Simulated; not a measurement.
# The vacancy V_Cs in Cs2HfF6 (P-3m1) at charge 0

Wanted: the geometry of V_Cs at charge 0 in Cs2HfF6 (P-3m1), and the states that it brings. We take a cell of 216 host atoms with 1 Cs taken out.

Program: an electronic-structure code. Level of theory: plane-wave PAW DFT, r2SCAN; relaxation and single points of a defect supercell. Results are calculated unless marked as measured.

## (1) The structure

The cell holds 215 atoms: 47 Cs, 24 Hf and 144 F. Cell: a = 16.196 Å, b = 16.196 Å, c = 19.146 Å, α = 66.8°, β = 66.8°, γ = 86.1°. It derives from Cs2HfF6 (space group P-3m1). Nearest the centre at fractional (0.492, 0.659, 0.449): F186 at 3.11 Å, F172 at 3.11 Å, F188 at 3.11 Å, F68 at 3.22 Å, F87 at 3.22 Å, F196 at 3.22 Å, F89 at 3.22 Å, F85 at 3.22 Å.

Known beforehand: the electronic dielectric constant, (2.36, 2.36, 2.28), and the static one, (9.23, 9.23, 9.70), computed on the host (DFPT, PBEsol).

The cell's shortest repeat is 16.2 Å.

The run is spin-polarised, with the moment locked to 1 μB.

## (2) The atoms on their starting sites, r2SCAN

The electron count is odd, so at least one spin is unpaired; this run locks the moment at 1 μB.

q0_M1.ideal/input.yaml reads:

```yaml
crystal:
  lattice:
    - [-3.19098311, 5.52694487, 4.98440618]
    - [6.38196622, 0.0, 4.98440618]
    - [3.19098311, 5.52694487, 0.0]
  atoms:
    - { symbol: Cs, position: [0.015094, 0.681761, 0.651573] }
    - { symbol: Cs, position: [0.515094, 0.181761, 0.151573] }
    - { symbol: Cs, position: [0.484906, 0.818239, 0.848427] }
    - { symbol: Cs, position: [0.984906, 0.318239, 0.348427] }
    - { symbol: Hf, position: [0.0, 0.0, 0.0] }
    - { symbol: Hf, position: [0.5, 0.5, 0.5] }
    - { symbol: F, position: [0.040308, 0.737598, 0.111047] }
    - { symbol: F, position: [0.540308, 0.237598, 0.611047] }
    - { symbol: F, position: [0.313275, 0.46463, 0.384015] }
    - { symbol: F, position: [0.813275, 0.96463, 0.884015] }
    - { symbol: F, position: [0.313275, 0.46463, 0.83808] }
    - { symbol: F, position: [0.813275, 0.96463, 0.33808] }
    - { symbol: F, position: [0.459692, 0.762402, 0.388953] }
    - { symbol: F, position: [0.959692, 0.262402, 0.888953] }
    - { symbol: F, position: [0.186725, 0.03537, 0.115985] }
    - { symbol: F, position: [0.686725, 0.53537, 0.615985] }
    - { symbol: F, position: [0.186725, 0.03537, 0.66192] }
    - { symbol: F, position: [0.686725, 0.53537, 0.16192] }
  supercell: [2, 2, 3]
  defects: [{ vacancy: 75 }]
basis:
  ecutwfc: 500
  xc_grid: 2
hamiltonian:
  xc: r2scan
kpoints:
  mp_grid: { grid: [1, 1, 1] }
magnetization:
  spin_polarized: true
  initial_magnetization: 1
  spin_locking: { lock_magnetization: hard }
scf:
  occupations: { method: fermi_dirac, width: 0.01 }
  max_iter: 100
output:
  forces: true
  charged_corrections:
    epsilon: [2.36, 2.36, 2.28]
    static_epsilon: [9.23, 9.23, 9.7]
    defect_position: [0.492796, 0.659463, 0.449247]
  eigenvalues: true
checkpoint:
  write: "../q0_M1.ideal.run"
  compress: false
  write_wavefunctions: false
  write_every: 100000
```

Started as:

```sh
dft run input.yaml --threads 32 --pin off --max-ram 84787MiB --backend cuda --events-out ev --progress --plain --runs-dir out --max-vram 78GiB
```

Numbers of over 12 decimals in the logs are rounded to 6 here.

Log:

```text
[... repeated set-up lines and file paths are left out, and long positions are rounded to six places ...]
Warning: This run holds its total moment fixed (magnetization.spin_locking.lock_magnetization: hard) and mixes its density by anderson or broyden (scf.mixing.algorithm, typed or taken by auto). [...]
Engine: dft, aarch64-unknown-linux-gnu
Pseudopotentials: kind: paw
Pseudopotential: Cs, paw, valence charge 9, recommended cutoff 500 eV (meta_gga), Cs.paw
Pseudopotential: Hf, paw, valence charge 26, recommended cutoff 500 eV (meta_gga), Hf.paw
Pseudopotential: F, paw, valence charge 7, recommended cutoff 500 eV (meta_gga), F.paw
Functional definition: r2SCAN
  parameter k0 = 0.174
  parameter k1 = 0.065
  parameter a1 = 4.9479
  exchange = r2scan_x(k0 = k0, k1 = k1, a1 = a1)
  correlation = r2scan_c
device memory: the entry about to start is reckoned to put 27.5 GiB on a device that reports 166.4 GiB free (of which the cap on the GPU budget leaves the run 78.0 GiB)
GPU FFT provider: cuFFT
GPU libraries: cuBLAS 13.8.1, cuFFT 12.4.0, cuSOLVER 12.3.2
GPU matrix products: emulated (plane waves: as basis.precision tells), large ones in fixed point in workspaces of 1.00 GiB
Crystal: 215 atoms, lattice volume = 4219.532 Å³
Basis set: ecut = 500 eV, 107169 PW (Γ), exchange–correlation on 240×240×288 points (8 copies of the dense FFT grid, shifted against one another)
Bands: 1243, of which v1, the nominal top of the filled ones, is band 1028 counted from 1 (1027 counted from 0)
Symmetry: 1 space group operations
Space group: P1 (ITA 1), of the structure as read, at distance tolerance 1.6e-4 Å
Magnetic group: BNS 1.1 (UNI 1), of the structure as read, at distance tolerance 1.6e-4 Å
k-points: 1
Non-local potential: Cs, projectors of the file, l = 0: 3, l = 1: 2, l = 2: 2, l = 3: 2
Non-local potential: Hf, projectors of the file, l = 0: 3, l = 1: 2, l = 2: 2, l = 3: 3
Non-local potential: F, projectors of the file, l = 0: 2, l = 1: 2, l = 2: 1
PAW form: soft (Blöchl's): semilocal exchange-correlation on the pseudo side does not see the compensation charge
PAW frozen core: Cs, regenerated for the run's functional (the file was generated under x = pbe(κ = 0.804, μ = 0.219515), c = pbe(β = 0.066725))
PAW frozen core: Hf, regenerated for the run's functional (the file was generated under x = pbe(κ = 0.804, μ = 0.219515), c = pbe(β = 0.066725))
PAW frozen core: F, regenerated for the run's functional (the file was generated under x = pbe(κ = 0.804, μ = 0.219515), c = pbe(β = 0.066725))
PAW one-centre angular grid: Cs, 302 points (default); XC on 160 Gauss nodes
PAW one-centre angular grid: Hf, 974 points (default); XC on 160 Gauss nodes
PAW one-centre angular grid: F, 302 points (default); XC on 160 Gauss nodes
Initial density: superposition of atomic densities (chi_scale 0.1, normalization cell, long waves kept (reshape's long-wave potential 0.51 eV rms))
Starting moments: Σ|m| = 1 μB on 215 of 215 sites
Initial wavefunctions: pseudopotential atomic-orbital guess
GPU buffer pool allocated for 2073600 grid points (all kernels)
GPU transforms: local potential and band sums: pruned to the plane-wave sphere, on 120×120×144
Functional: x = r2scan, c = r2scan; τ floored in thin density (d = 2e-4 eV/Å³)
SCF iter   1: F=—  HF=-762173.665952 eV  |Δ(HF+E_count)|=         —  Δρ=9.18e-2 (↑9.11e-2 ↓9.18e-2)  dr2=1.64e3  dr2_τ=1.59e1  dr2_m=2.05e-1  M=1.000 μB ∫|m|=1.163 μB  Hψ=10402
preconditioner: auto → Kerker (q_TF=auto, 2.420 Å⁻¹)  [metal: Δε(μ)=0.008 eV  Ē_g=16.182 eV  σ=0.010 eV  W_gap=0.21  n_scr=1034 (ndim 8)  ℏωp=24.7 eV  f_vac=0.026  D(μ)=50.02/eV (n_scr^D=230)]
spin=Collinear: Kerker preconditioning applied to the charge; magnetization (m = ρ↑ − ρ↓) channel mixes plain (no charge-response kernel on spin).
SCF iter   2: F=—  HF=-761883.532246 eV  |Δ(HF+E_count)|=    2.90e2  Δρ=3.10e-2 (↑3.10e-2 ↓3.10e-2)  dr2=2.39e2  dr2_τ=6.00e0  dr2_m=6.52e-3  M=1.000 μB ∫|m|=1.204 μB  Hψ=5140  κ⁻¹=1.0e0(r=1)
SCF iter   3: F=—  HF=-761840.918078 eV  |Δ(HF+E_count)|=    4.26e1  Δρ=1.72e-2 (↑1.63e-2 ↓1.72e-2)  dr2=7.96e1  dr2_τ=7.61e-1  dr2_m=2.91e-1  M=1.000 μB ∫|m|=1.221 μB  Hψ=5094  κ⁻¹=3.3e-2(r=2)
SCF iter   4: F=—  HF=-761824.275968 eV  |Δ(HF+E_count)|=    1.66e1  Δρ=1.33e-2 (↑1.10e-2 ↓1.33e-2)  dr2=3.63e1  dr2_τ=2.90e-1  dr2_m=8.95e-1  M=1.000 μB ∫|m|=1.235 μB  Hψ=4982  κ⁻¹=1.4e-2(r=3)
SCF iter   5: F=—  HF=-761817.290595 eV  |Δ(HF+E_count)|=    6.99e0  Δρ=8.52e-3 (↑7.22e-3 ↓8.52e-3)  dr2=1.74e1  dr2_τ=1.15e-1  dr2_m=4.73e-1  M=1.000 μB ∫|m|=1.233 μB  Hψ=4438  κ⁻¹=1.0e-2(r=4)
SCF iter   6: F=—  HF=-761815.630069 eV  |Δ(HF+E_count)|=    1.66e0  Δρ=9.68e-3 (↑5.18e-3 ↓9.68e-3)  dr2=1.16e1  dr2_τ=1.39e-1  dr2_m=9.42e-1  M=1.000 μB ∫|m|=1.272 μB  Hψ=4982  κ⁻¹=9.4e-3(r=5)
SCF iter   7: F=—  HF=-761815.682337 eV  |Δ(HF+E_count)|=   5.23e-2  Δρ=8.33e-3 (↑4.45e-3 ↓8.33e-3)  dr2=9.63e0  dr2_τ=9.04e-2  dr2_m=5.57e-1  M=1.000 μB ∫|m|=1.241 μB  Hψ=3715  κ⁻¹=5.0e-3(r=6)
SCF iter   8: F=—  HF=-761815.645523 eV  |Δ(HF+E_count)|=   3.68e-2  Δρ=6.20e-3 (↑4.08e-3 ↓6.20e-3)  dr2=8.44e0  dr2_τ=5.08e-2  dr2_m=1.77e-1  M=1.000 μB ∫|m|=1.204 μB  Hψ=4095  κ⁻¹=8.1e-4(r=7)
SCF iter   9: F=—  HF=-761815.530890 eV  |Δ(HF+E_count)|=   1.15e-1  Δρ=7.82e-3 (↑3.48e-3 ↓7.82e-3)  dr2=7.69e0  dr2_τ=6.99e-2  dr2_m=5.99e-1  M=1.000 μB ∫|m|=1.246 μB  Hψ=4112  κ⁻¹=8.1e-4(r=8)
SCF iter  10: F=—  HF=-761815.476703 eV  |Δ(HF+E_count)|=   5.42e-2  Δρ=7.44e-3 (↑2.98e-3 ↓7.44e-3)  dr2=7.50e0  dr2_τ=5.26e-2  dr2_m=4.40e-1  M=1.000 μB ∫|m|=1.250 μB  Hψ=2928  κ⁻¹=7.5e-3(r=8)
[...]
SCF iter  56: F=—  HF=-761814.131908 eV  |Δ(HF+E_count)|=   3.23e-6  Δρ=1.69e-5 (↑8.45e-6 ↓1.69e-5)  dr2=1.74e-5  dr2_τ=2.35e-7  dr2_m=1.84e-6  M=1.000 μB ∫|m|=1.139 μB  Hψ=2080  κ⁻¹=3.3e-4(r=8)
SCF iter  57: F=—  HF=-761814.131920 eV  |Δ(HF+E_count)|=   1.21e-5  Δρ=1.27e-5 (↑5.83e-6 ↓1.27e-5)  dr2=8.89e-6  dr2_τ=1.22e-7  dr2_m=1.07e-6  M=1.000 μB ∫|m|=1.139 μB  Hψ=3800  κ⁻¹=4.7e-4(r=8)
SCF iter  58: F=—  HF=-761814.131926 eV  |Δ(HF+E_count)|=   6.65e-6  Δρ=7.75e-6 (↑4.03e-6 ↓7.75e-6)  dr2=3.88e-6  dr2_τ=5.35e-8  dr2_m=4.43e-7  M=1.000 μB ∫|m|=1.139 μB  Hψ=3809  κ⁻¹=9.1e-4(r=8)
SCF iter  59: F=—  HF=-761814.131929 eV  |Δ(HF+E_count)|=   2.17e-6  Δρ=9.63e-6 (↑2.41e-6 ↓9.63e-6)  dr2=5.61e-6  dr2_τ=7.90e-8  dr2_m=9.12e-7  M=1.000 μB ∫|m|=1.139 μB  Hψ=3874  κ⁻¹=7.4e-4(r=8)
SCF iter  60: F=—  HF=-761814.131930 eV  |Δ(HF+E_count)|=   1.34e-6  Δρ=5.78e-6 (↑2.00e-6 ↓5.78e-6)  dr2=2.07e-6  dr2_τ=3.02e-8  dr2_m=3.21e-7  M=1.000 μB ∫|m|=1.139 μB  Hψ=3234  κ⁻¹=3.6e-4(r=8)
SCF iter  61: F=—  HF=-761814.131931 eV  |Δ(HF+E_count)|=   6.36e-7  Δρ=2.73e-6 (↑1.64e-6 ↓2.73e-6)  dr2=6.06e-7  dr2_τ=7.36e-9  dr2_m=5.19e-8  M=1.000 μB ∫|m|=1.139 μB  Hψ=2445  κ⁻¹=1.2e-4(r=8)
SCF iter  62: F=—  HF=-761814.131931 eV  |Δ(HF+E_count)|=   8.15e-7  Δρ=3.37e-6 (↑8.29e-7 ↓3.37e-6)  dr2=7.32e-7  dr2_τ=1.05e-8  dr2_m=1.12e-7  M=1.000 μB ∫|m|=1.139 μB  Hψ=3852  κ⁻¹=5.3e-4(r=8)
SCF iter  63: F=—  HF=-761814.131932 eV  |Δ(HF+E_count)|=   2.21e-7  Δρ=1.45e-6 (↑7.70e-7 ↓1.45e-6)  dr2=1.49e-7  dr2_τ=2.82e-9  dr2_m=2.10e-8  M=1.000 μB ∫|m|=1.139 μB  Hψ=2990  κ⁻¹=8.1e-4(r=8)
SCF iter  64: F=—  HF=-761814.131932 eV  |Δ(HF+E_count)|=   1.72e-7  Δρ=1.52e-6 (↑6.39e-7 ↓1.52e-6)  dr2=1.46e-7  dr2_τ=2.35e-9  dr2_m=2.16e-8  M=1.000 μB ∫|m|=1.139 μB  Hψ=3805  κ⁻¹=1.6e-3(r=8)
SCF iter  65: F=-761814.131932 eV  HF=-761814.131932 eV  |Δ(HF+E_count)|=   5.44e-8  Δρ=6.18e-7 (↑5.22e-7 ↓6.18e-7)  dr2=3.75e-8  dr2_τ=6.40e-10  dr2_m=1.97e-9  M=1.000 μB ∫|m|=1.139 μB  Hψ=13504
SCF 1 converged in 65 iterations: F = -761814.131932 eV  dr2 = 3.75e-8
  greatest PAW one-centre occupation: 0.999 electrons in one spin orbital (limit 2), on the Hf atom at site 76 (counted from 0), in its partial waves of l = 3
this state was not tested for a lower state beside it, because the mixer in use, unlike msr1, does not test its closes by its own steps (another_mixer; see scf.mixing.algorithm and scf.lower_state_search)
SCF converged after 65 iterations
Magnetization: 1.0000 μB (1028.0000 up, 1027.0000 down)
Absolute magnetization: 1.1413 μB (∫|ρ↑−ρ↓|, with the PAW one-centre terms)
Spin contamination: 0.0010 ħ² per cell (⟨S²⟩ above its minimum at these occupations)
Per-site moments (μB) at R_I (Å): [(2.196626862848717e-6, 1.281158), (9.266853177578795e-6, 1.281158), (2.547643785257331e-5, 1.281158), [... 6 left out ...]
Free energy (F): -761814.131932 eV
Harris-Foulkes:  -761814.131932 eV  (|F-HF|=1.34e-7)
Internal energy: -761814.106243 eV  (E = F + TS)
E sigma→0 (E₀):  -761814.119088 eV
Entropy (-TS):   -0.025689 eV (-0.119 meV/atom)
Fermi energy:    1.865887 (↑ 5.896602, ↓ 1.865887) eV
--- Per-component energies (eV) ---
  E_band       = -15446.168093
  E_kinetic    = 46726.336392
  E_local      = -333591.838569  (includes V_loc(G=0)·N_el)
  E_nonlocal   = -18072.758958
  E_hartree    = 147317.117277
  E_xc         = -25895.020054
  E_vxc        = -30324.902602  (∫ρ·V_xc dr)
  E_paw        = -435439.561383  (= ΣΔE_a)
  E_vpaw       = 23268.769619  (= ΣTr[D̂ρ^β])
  E_aug_tail   = 0.152363  (compensation charges beyond the density's cutoff)
  E_vtau       = 1913.854646  (kinetic-family band-sum trace: ∫τ·v_τ [+ j·A + Jᵃ·Aᵃ] dr)
  E_ewald      = -142864.073780
  E_core_change = 5.540468  (= ΣΔE_core)
  E_smearing   = -0.025689  (= −TS)
  E_closure    = -0.000000  (closes the sum)
  Σ components = -761814.131932   (vs F -761814.131932, Δ=0.00e0)
--- Forces (eV/Å), atoms counted from 1 ---
  atom   1  Cs     0.00579333     0.00154042     0.00138109
  atom   2  Cs    -0.00498125     0.00514572    -0.00142407
  [... 4 atoms left out ...]
  [... 209 more lines of this table ...]
  max |Σ_I F_I| component: 1.08e-3 eV/Å
--- Band table (eV) ---
  k-point 0 ↑: bands = ["-58.1900", "-58.1890", "-58.1878", "-58.1859", "-58.1856", "-58.1850", "-58.1844", "-58.1844", "-58.1830", [... rest cut ...]
  k-point 0 ↓: bands = ["-58.1901", "-58.1890", "-58.1878", "-58.1859", "-58.1856", "-58.1850", "-58.1844", "-58.1844", "-58.1830", [... rest cut ...]
```

Run time: 26 s. Hardware: 1 × NVIDIA GB200 with 32 threads of Arm Neoverse V2, shared host; peak memory 3 GiB.

The column dr2 measures how far the density is from self-consistency, as an energy; F and HF (Harris–Foulkes) agree once it is small.

The largest moments in the atoms' spheres: F28 0.07, F30 0.07, F79 0.07, F172 0.06, F186 0.06, F188 0.06 μB.

## (3) Relaxation

Each atom starts 0.05 Å or so off its site in a random direction.

A first try with fixed occupations did not converge (186 cycles in all, 49 s). This run has a Fermi–Dirac width of 0.01 eV.

q0_M1.relax_smeared/input.yaml, as its differences from q0_M1.ideal/input.yaml of step 2:

```diff
@@ -46,7 +46,10 @@
     defect_position: [0.492796, 0.659463, 0.449247]
-  eigenvalues: true
+relax:
+  f_tol: 0.02
+  max_steps: 60
+  random_displacement: { amplitude: 0.05, seed: 19 }
 checkpoint:
-  write: "../q0_M1.ideal.run"
+  write: "../q0_M1.relax_smeared.run"
   compress: false
-  write_wavefunctions: false
+  write_wavefunctions: true
   write_every: 100000
```

Log:

```text
[...]
GPU FFT provider: cuFFT
GPU libraries: cuBLAS 13.8.1, cuFFT 12.4.0, cuSOLVER 12.3.2
[...]
Crystal: 215 atoms, lattice volume = 4219.532 Å³
Basis set: ecut = 500 eV, 107169 PW (Γ), exchange–correlation on 240×240×288 points (8 copies of the dense FFT grid, shifted against one another)
Bands: 1243, of which v1, the nominal top of the filled ones, is band 1028 counted from 1 (1027 counted from 0)
Symmetry: 1 space group operations
k-points: 1
[...]
Starting moments: Σ|m| = 1 μB on 215 of 215 sites
[...]
GPU buffer pool allocated for 2073600 grid points (all kernels)
[...]
SCF iter   1: F=—  HF=-762173.796266 eV  |Δ(HF+E_count)|=         —  Δρ=9.25e-2 (↑9.17e-2 ↓9.25e-2)  dr2=1.67e3  dr2_τ=1.63e1  dr2_m=3.33e-1  M=1.000 μB ∫|m|=1.164 μB  Hψ=10442
[...]
spin=Collinear: Resta preconditioning applied to the charge; magnetization (m = ρ↑ − ρ↓) channel mixes plain (no charge-response kernel on spin).
SCF iter   2: F=—  HF=-761843.558610 eV  |Δ(HF+E_count)|=    3.30e2  Δρ=2.42e-2 (↑2.21e-2 ↓2.42e-2)  dr2=1.11e2  dr2_τ=8.90e0  dr2_m=9.49e-1  M=1.000 μB ∫|m|=1.238 μB  Hψ=5846  κ⁻¹=1.0e0(r=1)
[...]
SCF iter  44: F=-761812.329245 eV  HF=-761812.329244 eV  |Δ(HF+E_count)|=   1.29e-6  Δρ=5.13e-6 (↑2.31e-6 ↓5.13e-6)  dr2=1.82e-6  dr2_τ=2.12e-8  dr2_m=1.88e-7  M=1.000 μB ∫|m|=1.139 μB  Hψ=4550
SCF 1 converged in 44 iterations: F = -761812.329245 eV  dr2 = 1.82e-6
[...]
relax step   1: F+E_penalty+E_count = -761812.32924504 eV  Δ(F+E_penalty+E_count) = +0.000e0 eV  max|allowed force component| = 2.401e0 eV/Å  Δτ_max = 0.0000 Å  (44 SCF iters, dr2 threshold 1.00e-5 eV, accepted)
[...]
relax step   2: F+E_penalty+E_count = -761814.09954570 eV  Δ(F+E_penalty+E_count) = -1.770e0 eV  max|allowed force component| = 6.123e-1 eV/Å  Δτ_max = 0.1981 Å  (23 SCF iters, dr2 threshold 1.00e-4 eV, accepted)
relax step   3: F+E_penalty+E_count = -761814.38539117 eV  Δ(F+E_penalty+E_count) = -2.858e-1 eV  max|allowed force component| = 1.423e-1 eV/Å  Δτ_max = 0.0850 Å  (23 SCF iters, dr2 threshold 2.34e-5 eV, accepted)
relax step   4: F+E_penalty+E_count = -761814.39990110 eV  Δ(F+E_penalty+E_count) = -1.451e-2 eV  max|allowed force component| = 5.405e-2 eV/Å  Δτ_max = 0.0317 Å  (17 SCF iters, dr2 threshold 1.27e-6 eV, accepted)
[...]
relax step   5: F+E_penalty+E_count = -761814.40171385 eV  Δ(F+E_penalty+E_count) = -1.813e-3 eV  max|allowed force component| = 1.494e-2 eV/Å  Δτ_max = 0.0139 Å  (18 SCF iters, accepted)
NSCF: frozen V_eff on 1 k-points
the band table was solved once a step of the walk had ended and its energy, with any forces and stress, was formed, with the checks that follow a solve (9693 applications of the Hamiltonian). They found nothing against the state; [...]
iter 1 solved again at ethr=2.82e-12 eV; its pass at ethr=3.10e-3 eV (dr2=5.80e-8 eV) is discarded
[...]
SCF iter   3: F=-761814.401714 eV  HF=-761814.401714 eV  |Δ(HF+E_count)|=   1.75e-9  Δρ=6.65e-7 (↑4.67e-7 ↓6.65e-7)  dr2=3.72e-8  dr2_τ=6.70e-10  dr2_m=2.64e-9  M=1.000 μB ∫|m|=1.132 μB  Hψ=4652
SCF 6 converged in 3 iterations: F = -761814.401714 eV  dr2 = 3.72e-8
[...]
SCF converged after 3 iterations
Stability not checked: this state was not tested for a lower state beside it, because the mixer in use, unlike msr1, does not test its closes by its own steps (another_mixer; see scf.mixing.algorithm and scf.lower_state_search)
Magnetization: 1.0000 μB (1028.0000 up, 1027.0000 down)
Absolute magnetization: 1.1346 μB (∫|ρ↑−ρ↓|, with the PAW one-centre terms)
[...]
Per-site moments (μB) at R_I (Å): [(0.000117815, 1.280676), (0.000148817, 1.280862), (0.000232797, 1.275699), [... 6 left out ...]
Free energy (F): -761814.401714 eV
[...]
Internal energy: -761814.369361 eV  (E = F + TS)
E sigma→0 (E₀):  -761814.385537 eV
Entropy (-TS):   -0.032353 eV (-0.150 meV/atom)
Fermi energy:    1.776363 (↑ 5.891467, ↓ 1.776363) eV
[...]
--- Forces (eV/Å), atoms counted from 1 ---
  atom   1  Cs    -0.00085128    -0.00033802     0.00025036
  atom   2  Cs     0.00039985     0.00045047    -0.00077052
  [... 4 atoms left out ...]
  [... 209 more lines of this table ...]
  max |Σ_I F_I| component: 7.69e-3 eV/Å
--- Band table (eV) ---
[...]
--- Relaxed structure (5 steps of the walk, 5 accepted, 0 SCFs on fresh bases) ---
  F+E_penalty+E_count = -761814.40171385 eV   max|allowed force component| = 1.494e-2 eV/Å
  atoms:
    - { symbol: Cs, position: [0.007215, 0.341259, 0.217259] }
    - { symbol: Cs, position: [0.257927, 0.090407, 0.050699] }
    [... 4 atoms left out ...]
  [... 209 more lines of this table ...]
```

The job ended after 60 s (1 × NVIDIA GB200 with 32 threads; peak memory 10 GiB; 2.8 min of CPU time).

The steps of the relaxation:

```tsv
step	energy less that of the first step (eV)	largest force component (eV/Å)
1	0.0000	2.4013
2	-1.7703	0.6123
3	-2.0561	0.1423
4	-2.0707	0.0541
5	-2.0725	0.0149
```

The atoms that moved most (Å, from the sites as typed, ahead of the random displacement, the mean shift of all atoms taken out):

```tsv
atom	dx	dy	dz	length
Cs180	-0.154	-0.086	-0.100	0.203
Cs162	-0.001	0.175	-0.098	0.201
Cs181	0.150	-0.086	-0.102	0.200
F28	-0.003	0.093	-0.100	0.136
F30	-0.075	-0.039	-0.099	0.130
F85	0.052	0.105	-0.047	0.127
F196	-0.058	0.104	-0.044	0.127
F79	0.073	-0.044	-0.091	0.125
```

The largest force component ends at 0.0149 eV/Å, within the tolerance of 0.02 eV/Å. The energy fell by 2.07 eV, counted from the randomly displaced start.

Neighbours of the ideal centre at the end:

```tsv
atom	distance (Å)
F186	3.186
F188	3.189
F172	3.190
F87	3.332
F68	3.332
F89	3.339
F194	3.344
F85	3.344
F196	3.348
```

(Continued in part 2 of 2.)

[Logs are printed without paths, hosts, clocks, repeated set-up lines and the standing remarks that a program may print on its own settings, such as how far it seeks lower states.]

[Hosts, paths, dates, database ids (printed as entryN), source tags and the programs' standing remarks are cut or masked in the printed files.]

[A defect's name tells the site on which it was built; relaxed atoms can leave that site.]

[For some hosts the program warned that the k-mesh of the response run may be too coarse for force constants and the static dielectric constant; such warnings are not shown here.]
